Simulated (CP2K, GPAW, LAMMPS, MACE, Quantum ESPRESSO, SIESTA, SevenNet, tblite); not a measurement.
# Site energies of a vacancy of Ge in amorphous Ge (61 atoms) across programs

Aim: compare the energies of a vacancy of Ge at unlike sites of amorphous Ge (61 atoms), with plane waves as the reference.

Results are calculated, not measured.

### Step 1. The cell

The cell holds 61 atoms (61 Ge), with edges of 11.21, 11.21 and 11.21 Å. Recipe: 61 atoms (61 Ge) placed at random at 5.23 g/cm³, melted at 3500 K for 10 ps at fixed volume with the Tersoff potential (Tersoff, Phys. Rev. B 39, 5566 (1989)). Quenched from 3500 K to 300 K at 6 K/ps and fixed volume, annealed at 1300 K for 20 ps, held 5 ps. Then the atoms were relaxed with MACE MPA-0 medium in the fixed cell.

### Step 2. The reference input

Quantum ESPRESSO 7.5: Kohn-Sham DFT, PBE, SSSP efficiency 1.3.0 pseudopotentials, plane waves. Its input, pw.in, for the unchanged cell:

```
&control
  calculation = 'scf'
  pseudo_dir = './pseudo'
  outdir = './tmp'
  disk_io = 'none'
  tprnfor = .true.
  tstress = .true.
/
&system
  ibrav = 0
  nat = 61
  ntyp = 1
  ecutwfc = 45
  ecutrho = 360
  nosym = .true.
  occupations = 'smearing'
  smearing = 'fd'
  degauss = 0.003675
/
&electrons
  conv_thr = 3.0e-07
  electron_maxstep = 100
  mixing_beta = 0.2
  mixing_mode = 'local-TF'
  diagonalization = 'david'
/
ATOMIC_SPECIES
Ge 72.630 Ge.upf
CELL_PARAMETERS angstrom
11.20750 0.00000 0.00000
0.00000 11.20750 0.00000
0.00000 0.00000 11.20750
ATOMIC_POSITIONS crystal
Ge 0.55623 0.99381 0.83099
Ge 0.93259 0.87877 0.19497
Ge 0.43565 0.19562 0.53379
Ge 0.40857 0.58607 0.38546
[... 55 atom lines left out ...]
Ge 0.35471 0.05605 0.08232
Ge 0.23884 0.00710 0.71928
K_POINTS gamma
```

```console
$ OMP_NUM_THREADS=1 mpirun -np 4 pw.x -in pw.in > output.txt
```

The job ended after 3 min (4 MPI ranks of Arm Neoverse V2, shared host; peak memory 4.1 GiB).

It converged with an r.m.s. force component of 0.23 eV/Å and a pressure of 2.6 GPa.

### Step 3. Programs and settings

The levels share the cells and solve them as single points, though not every level runs every cell. CPU time is summed over a level's finished runs, on a host shared with the other runs, so it is rough; the force column is the median over cells of the r.m.s. difference of force components from the reference.

| level | basis or training data | k-points | runs finished | CPU time | peak memory (GiB) | force difference (meV/Å) |
| --- | --- | --- | --- | --- | --- | --- |
| QE, PBE | plane waves, SSSP efficiency, 45/360 Ry | Γ | 4 of 4 | 48 min | 4.1 | reference |
| CP2K double zeta, PBE | DZVP-UZH, GTH-PBE potentials, 350 Ry | Γ | 3 of 3 | - | - | 30 |
| GPAW dzp, PBE | dzp orbitals, PAW, h 0.18 Å | Γ | 3 of 3 | - | - | 42 |
| SIESTA DZP, PBE | DZP orbitals, shift 0.01 Ry, mesh 300 Ry | Γ | 3 of 3 | - | - | 109 |
| CP2K double zeta, LDA | DZVP-MOLOPT-SR, GTH-PADE potentials, 350 Ry | Γ | 3 of 3 | - | - | 97 |
| tblite GFN1-xTB | tight binding with its own dispersion term | Γ | 3 of 3 | - | - | 143 |
| MACE MPA-0 medium | trained on PBE(+U) plane-wave data | - | 4 of 4 | - | - | 229 |
| SevenNet 0 | trained on PBE(+U) plane-wave data | - | 4 of 4 | - | - | 229 |

The reference's own r.m.s. force component runs from 206 to 233 meV/Å over these cells. MACE MPA-0 medium relaxed the atoms, so in the cells that it relaxed its own forces are small, and its entry isn't an independent test there.

### Step 4. The sites

Each changed cell was relaxed with MACE MPA-0 medium before the single points. Neighbours are the site's nearest atoms before the change.

```csv
site,nearest atoms,their mean distance (Å),atoms within 6 Å,largest move on relaxing (Å),longest force left in the reference (eV/Å)
Ge23,Ge4,2.48,34,2.48,0.74
Ge6,Ge4,2.50,38,1.44,0.76
Ge7,Ge5,2.60,37,1.40,0.87
```

### Step 5. Site energies

All changed cells hold the same atoms, so within one level their energies compare with no chemical potential. Energies in eV, less that of Ge23, the reference's cheapest site; the last column is the largest deviation from the reference once each row's mean is taken off.

```csv
level,Ge23,Ge6,Ge7,cheapest,largest deviation
"QE, PBE",0.00,0.64,1.40,Ge23,-
"CP2K double zeta, PBE",0.00,0.57,1.41,Ge23,0.05
"GPAW dzp, PBE",0.00,0.57,1.42,Ge23,0.05
"SIESTA DZP, PBE",0.00,0.32,1.22,Ge23,0.16
"CP2K double zeta, LDA",0.00,0.85,1.58,Ge23,0.13
tblite GFN1-xTB,0.00,0.63,0.97,Ge23,0.28
MACE MPA-0 medium,0.00,0.20,1.45,Ge23,0.31
SevenNet 0,0.00,-0.04,0.73,Ge6,0.45
```

### Step 6. What came out

In the reference the cheapest site is Ge23 (Ge4) and the dearest Ge7 (Ge5), 1.4 eV higher. 6 of the 7 other levels pick the same cheapest site; SevenNet 0 picks Ge6. GPAW dzp, PBE follows the reference most closely (0.05 eV at worst) and SevenNet 0 least (0.45 eV).

The other programs at PBE deviate by 0.16 eV at most, the learned potentials by 0.31 to 0.45 eV.

**Limits.** The geometries are those of MACE MPA-0 medium; forces of up to 0.87 eV/Å remain in the reference, so relaxing in DFT would lower the energies, by amounts that can differ from site to site and can change the order. For MACE MPA-0 medium alone these are relaxed energies. Defects interact with their periodic images. Neighbours of a vacancy can rebond in unlike ways from site to site, which enters the differences. Atoms moved by over 1 Å in some relaxations, so part of the differences can come from the host's rearranging. The reference has no spin polarisation, so cut bonds at a vacancy can't carry moments. Only 3 of the 61 Ge sites are compared. Learned potentials don't solve for electrons, so the charge or spin state of a defect can't be set in them. The quench rate of 6 K/ps is many orders above laboratory rates, so the cell is likely richer in defects and strain than a real sample. The reference samples only Γ, in a cell whose shortest periodic width is 11 Å. The reference isn't exact: its cutoffs and mesh weren't converged further here. SIESTA's automatically made basis is far from complete, and its potentials were converted by us (checked for H, C, O, Si, Ge and Ca alone). Spin–orbit coupling is left out. Where levels are smeared, the DFT runs use Fermi–Dirac occupations at 580 K (0.05 eV), and energies are free energies.

[Logs are printed without paths, hosts, clocks, repeated set-up lines and the standing remarks that a program may print on its own settings, such as how far it seeks lower states.]

[Hosts, paths, dates, database ids (printed as entryN), source tags and the programs' standing remarks are cut or masked in the printed files.]
